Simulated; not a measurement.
**Charge state 0 of Al_Mg in MgF2 (P4_2/mnm)**

Wanted: the geometry of Al_Mg at charge 0 in MgF2 (P4_2/mnm), and the states that it brings. We take a cell of 72 host atoms with 1 Mg taken out and 1 Al put in.

Calculated with an electronic-structure code; plane-wave PAW DFT, PBEsol; relaxation and single points of a defect supercell.

## 1. The starting structure

The cell holds 72 atoms: 23 Mg, 48 F and 1 Al. Cell: a = 9.279 Å, b = 9.279 Å, c = 9.191 Å, α = 90.0°, β = 90.0°, γ = 90.0°. It derives from MgF2 (space group P4_2/mnm). Nearest the centre at fractional (0.500, 0.500, 0.667): Al68 at 0.00 Å, F15 at 1.99 Å, F71 at 1.99 Å, F28 at 2.00 Å, F54 at 2.00 Å, F34 at 2.00 Å, F48 at 2.00 Å, Mg62 at 3.06 Å.

As a file:

```xyz
72
Lattice="9.2787 0.0000 0.0000 0.0000 9.2787 0.0000 0.0000 0.0000 9.1909" Properties=species:S:1:pos:R:3 pbc="T T T"
Mg    2.3197    2.3197    1.5318
Mg    0.0000    0.0000    0.0000
F     3.2315    3.2315    0.0000
F     3.7276    0.9118    1.5318
F     1.4079    1.4079    0.0000
F     0.9118    3.7276    1.5318
Mg    2.3197    2.3197    4.5955
Mg    0.0000    0.0000    3.0636
F     3.2315    3.2315    3.0636
F     3.7276    0.9118    4.5955
F     1.4079    1.4079    3.0636
F     0.9118    3.7276    4.5955
Mg    2.3197    2.3197    7.6591
Mg    0.0000    0.0000    6.1273
F     3.2315    3.2315    6.1273
F     3.7276    0.9118    7.6591
F     1.4079    1.4079    6.1273
F     0.9118    3.7276    7.6591
Mg    2.3197    6.9591    1.5318
Mg    0.0000    4.6394    0.0000
F     3.2315    7.8709    0.0000
F     3.7276    5.5512    1.5318
F     1.4079    6.0472    0.0000
F     0.9118    8.3669    1.5318
Mg    2.3197    6.9591    4.5955
Mg    0.0000    4.6394    3.0636
F     3.2315    7.8709    3.0636
F     3.7276    5.5512    4.5955
F     1.4079    6.0472    3.0636
F     0.9118    8.3669    4.5955
Mg    2.3197    6.9591    7.6591
Mg    0.0000    4.6394    6.1273
F     3.2315    7.8709    6.1273
F     3.7276    5.5512    7.6591
F     1.4079    6.0472    6.1273
F     0.9118    8.3669    7.6591
Mg    6.9591    2.3197    1.5318
Mg    4.6394    0.0000    0.0000
F     7.8709    3.2315    0.0000
F     8.3669    0.9118    1.5318
F     6.0472    1.4079    0.0000
F     5.5512    3.7276    1.5318
Mg    6.9591    2.3197    4.5955
Mg    4.6394    0.0000    3.0636
F     7.8709    3.2315    3.0636
F     8.3669    0.9118    4.5955
F     6.0472    1.4079    3.0636
F     5.5512    3.7276    4.5955
Mg    6.9591    2.3197    7.6591
Mg    4.6394    0.0000    6.1273
F     7.8709    3.2315    6.1273
F     8.3669    0.9118    7.6591
F     6.0472    1.4079    6.1273
F     5.5512    3.7276    7.6591
Mg    6.9591    6.9591    1.5318
Mg    4.6394    4.6394    0.0000
F     7.8709    7.8709    0.0000
F     8.3669    5.5512    1.5318
F     6.0472    6.0472    0.0000
F     5.5512    8.3669    1.5318
Mg    6.9591    6.9591    4.5955
Mg    4.6394    4.6394    3.0636
F     7.8709    7.8709    3.0636
F     8.3669    5.5512    4.5955
F     6.0472    6.0472    3.0636
F     5.5512    8.3669    4.5955
Mg    6.9591    6.9591    7.6591
Al    4.6394    4.6394    6.1273
F     7.8709    7.8709    6.1273
F     8.3669    5.5512    7.6591
F     6.0472    6.0472    6.1273
F     5.5512    8.3669    7.6591
```

Known beforehand: the electronic dielectric constant, (2.03, 2.03, 2.06), and the static one, (5.73, 5.73, 4.84), from a response run on this crystal (DFPT, PBEsol) at that run's own cell.

The cell's shortest repeat is 9.2 Å.

The total moment is held at 1 μB.

## 2. Relaxation, PBEsol

Each atom starts 0.05 Å or so off its site in a random direction: a symmetric start keeps its symmetry, and would miss off-centre moves and Jahn–Teller distortions. Forces are taken at one point at (¼, ¼, ¼). The electron count is odd, so at least one spin is unpaired; this run locks the moment at 1 μB.

q0_M1.relax/input.yaml reads:

```yaml
crystal:
  lattice:
    - [4.63936861, 0.0, 0.0]
    - [0.0, 4.63936861, 0.0]
    - [0.0, 0.0, 3.06364118]
  atoms:
    - { symbol: Mg, position: [0.5, 0.5, 0.5] }
    - { symbol: Mg, position: [0.0, 0.0, 0.0] }
    - { symbol: F, position: [0.69653738, 0.69653738, 0.0] }
    - { symbol: F, position: [0.80346262, 0.19653738, 0.5] }
    - { symbol: F, position: [0.30346262, 0.30346262, 0.0] }
    - { symbol: F, position: [0.19653738, 0.80346262, 0.5] }
  supercell: [2, 2, 3]
  defects: [{ substitution: { at: 67, symbol: Al } }]
basis:
  ecutwfc: 420
  xc_grid: 2
hamiltonian:
  xc: pbesol
  pseudopotentials: { kind: paw, paw: { folder: soft_1 }, xc_functional: pbe }
kpoints:
  mp_grid: { grid: [1, 1, 1], shift: [0.25, 0.25, 0.25] }
magnetization:
  spin_polarized: true
  initial_magnetization: 1
  spin_locking: { lock_magnetization: hard }
scf:
  occupations: { method: fixed }
  max_iter: 80
output:
  forces: true
  charged_corrections: { epsilon: [2.03, 2.03, 2.06], static_epsilon: [5.73, 5.73, 4.84] }
relax:
  f_tol: 0.02
  max_steps: 80
  random_displacement: { amplitude: 0.05, seed: 3520 }
checkpoint:
  write: "../q0_M1.relax.run"
  compress: false
  write_wavefunctions: true
  write_every: 100000
```

Command:

```console
$ dft run input.yaml --threads 4 --pin off --max-ram 7536MiB --backend cpu --events-out ev --progress --plain --runs-dir out
```

Numbers of over 12 decimals in the logs are rounded to 6 here.

What it wrote:

```text
[... repeated set-up lines and file paths are left out, and long positions are rounded to six places ...]
Engine: dft, aarch64-unknown-linux-gnu
Pseudopotentials: kind: paw
Pseudopotential: Mg, paw, valence charge 10, recommended cutoff 420 eV (normal), soft_1/Mg.paw
Pseudopotential: F, paw, valence charge 7, recommended cutoff 420 eV (normal), soft_1/F.paw
Pseudopotential: Al, paw, valence charge 3, recommended cutoff 420 eV (normal), soft_1/Al.paw
Functional definition: PBEsol
  exchange = pbesol_x
  correlation = pbesol_c
Crystal: 72 atoms, lattice volume = 791.292 Å³
Basis set: ecut = 420 eV, 15483 PW (Γ), exchange–correlation on 128×128×128 points (8 copies of the dense FFT grid, shifted against one another)
Bands: 357, of which v1, the nominal top of the filled ones, is band 285 counted from 1 (284 counted from 0)
Symmetry: 1 space group operations
k-points: 1
Non-local potential: Mg, projectors of the file, l = 0: 3, l = 1: 2, l = 2: 1
Non-local potential: F, projectors of the file, l = 0: 2, l = 1: 2, l = 2: 1
Non-local potential: Al, projectors of the file, l = 0: 2, l = 1: 2, l = 2: 1
PAW form: soft (Blöchl's): semilocal exchange-correlation on the pseudo side does not see the compensation charge
PAW frozen core: Mg, regenerated for the run's functional, and the local potential with it (the file was generated under x = pbe(κ = 0.804, μ = 0.219515), c = pbe(β = 0.066725))
PAW frozen core: F, regenerated for the run's functional, and the local potential with it (the file was generated under x = pbe(κ = 0.804, μ = 0.219515), c = pbe(β = 0.066725))
PAW frozen core: Al, regenerated for the run's functional, and the local potential with it (the file was generated under x = pbe(κ = 0.804, μ = 0.219515), c = pbe(β = 0.066725))
PAW one-centre angular grid: Mg, 110 points (default); XC on 64 Gauss nodes
PAW one-centre angular grid: F, 110 points (default); XC on 64 Gauss nodes
PAW one-centre angular grid: Al, 110 points (default); XC on 64 Gauss nodes
Initial density: superposition of atomic densities (chi_scale 0.1, normalization cell, long waves kept (reshape's long-wave potential 0.38 eV rms))
Starting moments: Σ|m| = 1 μB on 72 of 72 sites
Initial wavefunctions: pseudopotential atomic-orbital guess
Functional: x = pbesol(κ = 0.804, μ = 0.123457), c = pbesol(β = 0.046)
SCF iter   1: F=—  HF=-83065.926831 eV  |F-HF|=—  |Δ(HF+E_count)|=         —  Δρ=5.80e-2 (↑5.67e-2 ↓5.80e-2)  dr2=7.69e1  dr2_m=1.20e-2  M=1.000 μB ∫|m|=1.001 μB  β_m=0.30  ethr=3.10e-3  ⟨swp⟩=5.0  Hψ=2120  notcnv=0  defer=138
preconditioner: auto → Resta (q_TF=auto, 2.582 Å⁻¹)  ε∞=3.6  [insulator: Δε(μ)=1.282 eV  Ē_g=13.852 eV  n_scr=250 (ndim 8)  ℏωp=22.4 eV  f_vac=0.002  ε∞_Penn≈3.6]
spin=Collinear: Resta preconditioning applied to the charge; magnetization (m = ρ↑ − ρ↓) channel mixes plain (no charge-response kernel on spin).
SCF iter   2: F=—  HF=-83048.876950 eV  |F-HF|=—  |Δ(HF+E_count)|=    1.70e1  Δρ=3.50e-2 (↑3.38e-2 ↓3.50e-2)  dr2=3.31e1  dr2_m=6.91e-3  M=1.000 μB ∫|m|=1.003 μB  β_m=0.52  ethr=3.10e-3  ⟨swp⟩=2.0  Hψ=1293  notcnv=0  defer=135
SCF iter   3: F=—  HF=-83039.340531 eV  |F-HF|=—  |Δ(HF+E_count)|=    9.54e0  Δρ=9.66e-3 (↑9.42e-3 ↓9.66e-3)  dr2=3.41e0  dr2_m=2.79e-2  M=1.000 μB ∫|m|=1.019 μB  β_m=0.63  ethr=3.10e-3  ⟨swp⟩=3.0  Hψ=1296  notcnv=0  defer=140
SCF iter   4: F=—  HF=-83038.568035 eV  |F-HF|=—  |Δ(HF+E_count)|=   7.72e-1  Δρ=3.03e-3 (↑3.03e-3 ↓2.60e-3)  dr2=3.37e-1  dr2_m=5.71e-3  M=1.000 μB ∫|m|=1.031 μB  β_m=0.76  ethr=5.99e-4  ⟨swp⟩=3.0  Hψ=1022  notcnv=0  defer=140
SCF iter   5: F=—  HF=-83038.541319 eV  |F-HF|=—  |Δ(HF+E_count)|=   2.67e-2  Δρ=9.06e-4 (↑9.06e-4 ↓8.79e-4)  dr2=1.90e-2  dr2_m=4.66e-4  M=1.000 μB ∫|m|=1.031 μB  β_m=0.85  ethr=5.92e-5  ⟨swp⟩=2.5  Hψ=1103  notcnv=0  defer=141
SCF iter   6: F=—  HF=-83038.551429 eV  |F-HF|=—  |Δ(HF+E_count)|=   1.01e-2  Δρ=4.47e-4 (↑4.32e-4 ↓4.47e-4)  dr2=4.01e-3  dr2_m=2.24e-5  M=1.000 μB ∫|m|=1.030 μB  β_m=0.84  ethr=3.33e-6  ⟨swp⟩=2.0  Hψ=966  notcnv=0  defer=141
SCF iter   7: F=—  HF=-83038.554204 eV  |F-HF|=—  |Δ(HF+E_count)|=   2.78e-3  Δρ=2.23e-4 (↑2.23e-4 ↓2.18e-4)  dr2=9.24e-4  dr2_m=2.35e-6  M=1.000 μB ∫|m|=1.030 μB  β_m=0.76  ethr=7.05e-7  ⟨swp⟩=2.0  Hψ=966  notcnv=0  defer=141
SCF iter   8: F=—  HF=-83038.554251 eV  |F-HF|=—  |Δ(HF+E_count)|=   4.73e-5  Δρ=3.66e-5 (↑3.66e-5 ↓3.65e-5)  dr2=4.00e-5  dr2_m=2.54e-7  M=1.000 μB ∫|m|=1.030 μB  β_m=0.88  ethr=1.62e-7  ⟨swp⟩=2.0  Hψ=962  notcnv=0  defer=141
SCF iter   9: F=-83038.554299 eV  HF=-83038.554301 eV  |F-HF|=1.76e-6  |Δ(HF+E_count)|=   4.94e-5  Δρ=1.66e-5 (↑1.60e-5 ↓1.66e-5)  dr2=5.06e-6  dr2_m=4.26e-8  M=1.000 μB ∫|m|=1.030 μB  ethr=1.76e-9  ⟨swp⟩=3.5  Hψ=1855  notcnv=0
SCF 1 converged in 9 iterations: F = -83038.554299 eV  dr2 = 5.06e-6
  greatest PAW one-centre occupation: 1.000 electrons in one spin orbital (limit 2), on the Mg atom at site 19 (counted from 0), in its partial waves of l = 0
relax step   1: F+E_penalty+E_count = -83038.55429909 eV  Δ(F+E_penalty+E_count) = +0.000e0 eV  max|allowed force component| = 9.739e-1 eV/Å  Δτ_max = 0.0000 Å  (9 SCF iters, dr2 threshold 1.00e-5 eV, accepted)
[... the SCF cycles and remarks between the steps are left out from here to the last step ...]
relax step   2: F+E_penalty+E_count = -83038.97544132 eV  Δ(F+E_penalty+E_count) = -4.211e-1 eV  max|allowed force component| = 7.525e-1 eV/Å  Δτ_max = 0.0374 Å  (5 SCF iters, dr2 threshold 5.93e-5 eV, accepted)
relax step   3: F+E_penalty+E_count = -83039.54294451 eV  Δ(F+E_penalty+E_count) = -5.675e-1 eV  max|allowed force component| = 5.069e-1 eV/Å  Δτ_max = 0.0840 Å  (6 SCF iters, dr2 threshold 3.54e-5 eV, accepted)
relax step   4: F+E_penalty+E_count = -83039.74071719 eV  Δ(F+E_penalty+E_count) = -1.978e-1 eV  max|allowed force component| = 2.373e-1 eV/Å  Δτ_max = 0.0978 Å  (5 SCF iters, dr2 threshold 1.00e-4 eV, accepted)
relax step   5: F+E_penalty+E_count = -83039.79330654 eV  Δ(F+E_penalty+E_count) = -5.259e-2 eV  max|allowed force component| = 1.003e-1 eV/Å  Δτ_max = 0.0240 Å  (5 SCF iters, dr2 threshold 1.23e-5 eV, accepted)
relax step   6: F+E_penalty+E_count = -83039.80131951 eV  Δ(F+E_penalty+E_count) = -8.013e-3 eV  max|allowed force component| = 7.832e-3 eV/Å  Δτ_max = 0.0127 Å  (5 SCF iters, dr2 threshold 1.80e-6 eV, accepted)
iter 1 solved again at ethr=1.40e-10 eV; its pass at ethr=3.10e-3 eV (dr2=7.97e-7 eV) is discarded
SCF iter   1: F=—  HF=-83039.801319 eV  |F-HF|=—  |Δ(HF+E_count)|=         —  Δρ=5.32e-6 (↑5.22e-6 ↓5.32e-6)  dr2=7.97e-7  dr2_m=1.78e-9  M=1.000 μB ∫|m|=1.017 μB  β_m=0.30  ethr=1.40e-10  ⟨swp⟩=1.0  Hψ=1726  notcnv=0  defer=135
SCF iter   2: F=—  HF=-83039.801320 eV  |F-HF|=—  |Δ(HF+E_count)|=   5.92e-8  Δρ=3.85e-6 (↑3.76e-6 ↓3.85e-6)  dr2=4.70e-7  dr2_m=1.02e-9  M=1.000 μB ∫|m|=1.017 μB  β_m=0.65  ethr=1.40e-10  ⟨swp⟩=1.5  Hψ=580  notcnv=0  defer=135
SCF iter   3: F=-83039.801320 eV  HF=-83039.801320 eV  |F-HF|=4.92e-9  |Δ(HF+E_count)|=   1.48e-7  Δρ=1.09e-6 (↑1.09e-6 ↓1.08e-6)  dr2=3.46e-8  dr2_m=2.59e-11  M=1.000 μB ∫|m|=1.017 μB  ethr=1.76e-11  ⟨swp⟩=2.0  Hψ=2015  notcnv=0
SCF 7 converged in 3 iterations: F = -83039.801320 eV  dr2 = 3.46e-8
relax step   7: F+E_penalty+E_count = -83039.80131966 eV  Δ(F+E_penalty+E_count) = -1.549e-7 eV  max|allowed force component| = 7.862e-3 eV/Å  Δτ_max = 0.0000 Å  (3 SCF iters, accepted)
NSCF: frozen V_eff on 1 k-points
the band table was solved once a step of the walk had ended and its energy, with any forces and stress, was formed, with the checks that follow a solve (3008 applications of the Hamiltonian). They found nothing against the state; [...]
SCF converged after 3 iterations
Magnetization: 1.0000 μB (285.0000 up, 284.0000 down)
Absolute magnetization: 1.0195 μB (∫|ρ↑−ρ↓|, with the PAW one-centre terms)
Spin contamination: 0.0002 ħ² per cell (⟨S²⟩ above its minimum at these occupations)
Per-site moments (μB) at R_I (Å): [(0.00329327, 0.820926), (0.00264652, 0.821574), (0.00261564, 0.813539), [... 69 left out ...]
Free energy (F): -83039.801320 eV
Harris-Foulkes:  -83039.801320 eV  (|F-HF|=4.92e-9)
Internal energy: -83039.801320 eV  (E = F + TS)
E sigma→0 (E₀):  -83039.801320 eV
Fermi energy:    9.483881 (↑ 9.483881, ↓ 2.116990) eV
--- Per-component energies (eV) ---
  E_band       = -9565.765517
  E_kinetic    = 11203.412805
  E_local      = -64933.968933  (includes V_loc(G=0)·N_el)
  E_nonlocal   = 8700.391616
  E_hartree    = 22748.995850
  E_xc         = -4318.973363
  E_vxc        = -5559.776523  (∫ρ·V_xc dr)
  E_paw        = -16641.260660  (= ΣΔE_a)
  E_vpaw       = -4473.849762  (= ΣTr[D̂ρ^β])
  E_aug_tail   = 0.031111  (compensation charges beyond the density's cutoff)
  E_ewald      = -39801.839965
  E_core_change = 3.410220  (= ΣΔE_core)
  E_smearing   = -0.000000  (= −TS)
  E_closure    = 0.000000  (closes the sum)
  Σ components = -83039.801320   (vs F -83039.801320, Δ=0.00e0)
--- Forces (eV/Å), atoms counted from 1 ---
  atom   1  Mg     0.00442234     0.00388643    -0.00150326
  atom   2  Mg     0.00030547     0.00152699    -0.00009760
  [... 12 atoms left out ...]
  atom  15  F     -0.00529101    -0.00352067     0.00044220
  [... 12 atoms left out ...]
  atom  28  F      0.00196003    -0.00044790    -0.00145600
  [... 5 atoms left out ...]
  atom  34  F     -0.00152658     0.00053319    -0.00028753
  atom  35  F     -0.00030146     0.00207455     0.00069678
  [... 12 atoms left out ...]
  atom  48  F      0.00280264    -0.00233393    -0.00130044
  [... 5 atoms left out ...]
  atom  54  F      0.00167027    -0.00186538     0.00035574
  [... 1 atom left out ...]
  atom  56  Mg     0.00082899     0.00034636    -0.00400510
  [... 5 atoms left out ...]
  atom  62  Mg    -0.00033872     0.00345960     0.00786234
  [... 5 atoms left out ...]
  atom  68  Al    -0.00089528    -0.00169974    -0.00030521
  [... 2 atoms left out ...]
  atom  71  F      0.00264946     0.00349572    -0.00088333
  [... 1 atom left out ...]
  max |Σ_I F_I| component: 3.87e-5 eV/Å
--- Band table (eV) ---
  k-point 0 ↑: bands = ["-68.5516", "-68.5503", "-68.2924", "-68.2908", [... 349 left out ...] "17.7067", "17.7192", "17.7444", "17.7661"]
  k-point 0 ↓: bands = ["-68.5457", "-68.5444", "-68.2885", "-68.2869", [... 349 left out ...] "17.7642", "17.7904", "17.7971", "17.8256"]
--- Relaxed structure (7 steps of the walk, 7 accepted, 0 SCFs on fresh bases) ---
  F+E_penalty+E_count = -83039.80131966 eV   max|allowed force component| = 7.862e-3 eV/Å
  atoms:
    - { symbol: Mg, position: [0.250180, 0.250028, 0.167041] }
    - { symbol: Mg, position: [-5.267052018812233e-5, -0.000177, 0.001118] }
    [... 12 atoms left out ...]
    - { symbol: F, position: [0.358978, 0.358893, 0.666969] }
    [... 12 atoms left out ...]
    - { symbol: F, position: [0.406571, 0.593282, 0.517161] }
    [... 5 atoms left out ...]
    - { symbol: F, position: [0.406595, 0.593241, 0.816876] }
    - { symbol: F, position: [0.151054, 0.652141, 0.666965] }
    [... 12 atoms left out ...]
    - { symbol: F, position: [0.593245, 0.406547, 0.517128] }
    [... 5 atoms left out ...]
    - { symbol: F, position: [0.593232, 0.406486, 0.816818] }
    [... 1 atom left out ...]
    - { symbol: Mg, position: [0.499940, 0.499850, 0.001935] }
    [... 5 atoms left out ...]
    - { symbol: Mg, position: [0.499942, 0.499847, 0.331976] }
    [... 5 atoms left out ...]
    - { symbol: Al, position: [0.499925, 0.499919, 0.666984] }
    [... 2 atoms left out ...]
    - { symbol: F, position: [0.640970, 0.640833, 0.666998] }
    [... 1 atom left out ...]
```

Run time: 2.2 min. Hardware: 4 threads of Arm Neoverse V2, shared host; peak memory 3.1 GiB.

Relaxation path:

```tsv
step	energy less that of the first step (eV)	largest force component (eV/Å)
1	0.0000	0.9739
2	-0.4211	0.7525
3	-0.9886	0.5069
4	-1.1864	0.2373
5	-1.2390	0.1003
6	-1.2470	0.0078
7	-1.2470	0.0079
```

The atoms that moved most (Å, from the sites as typed, ahead of the random displacement, the mean shift of all atoms taken out):

```tsv
atom	dx	dy	dz	length
F54	-0.046	0.046	-0.155	0.168
F48	-0.046	0.046	0.155	0.168
F28	0.045	-0.045	0.155	0.167
F34	0.046	-0.045	-0.154	0.167
F15	0.100	0.100	0.000	0.141
F71	-0.099	-0.100	0.000	0.141
F17	0.028	0.027	0.001	0.039
F69	-0.027	-0.026	0.000	0.038
```

The largest force component ends at 0.0079 eV/Å, within the tolerance of 0.02 eV/Å. The energy fell by 1.25 eV, counted from the randomly displaced start.

Neighbours of Al68 at the end:

```tsv
atom	distance (Å)
F28	1.843
F48	1.843
F54	1.843
F34	1.843
F71	1.850
F15	1.850
Mg56	3.079
Mg62	3.079
```

(Continued in part 2 of 2.)

[Logs are printed without paths, hosts, clocks, repeated set-up lines and the standing remarks that a program may print on its own settings, such as how far it seeks lower states.]

[Hosts, paths, dates, database ids (printed as entryN), source tags and the programs' standing remarks are cut or masked in the printed files.]

[A defect's name tells the site on which it was built; relaxed atoms can leave that site.]

[For some hosts the program warned that the k-mesh of the response run may be too coarse for force constants and the static dielectric constant; such warnings are not shown here.]
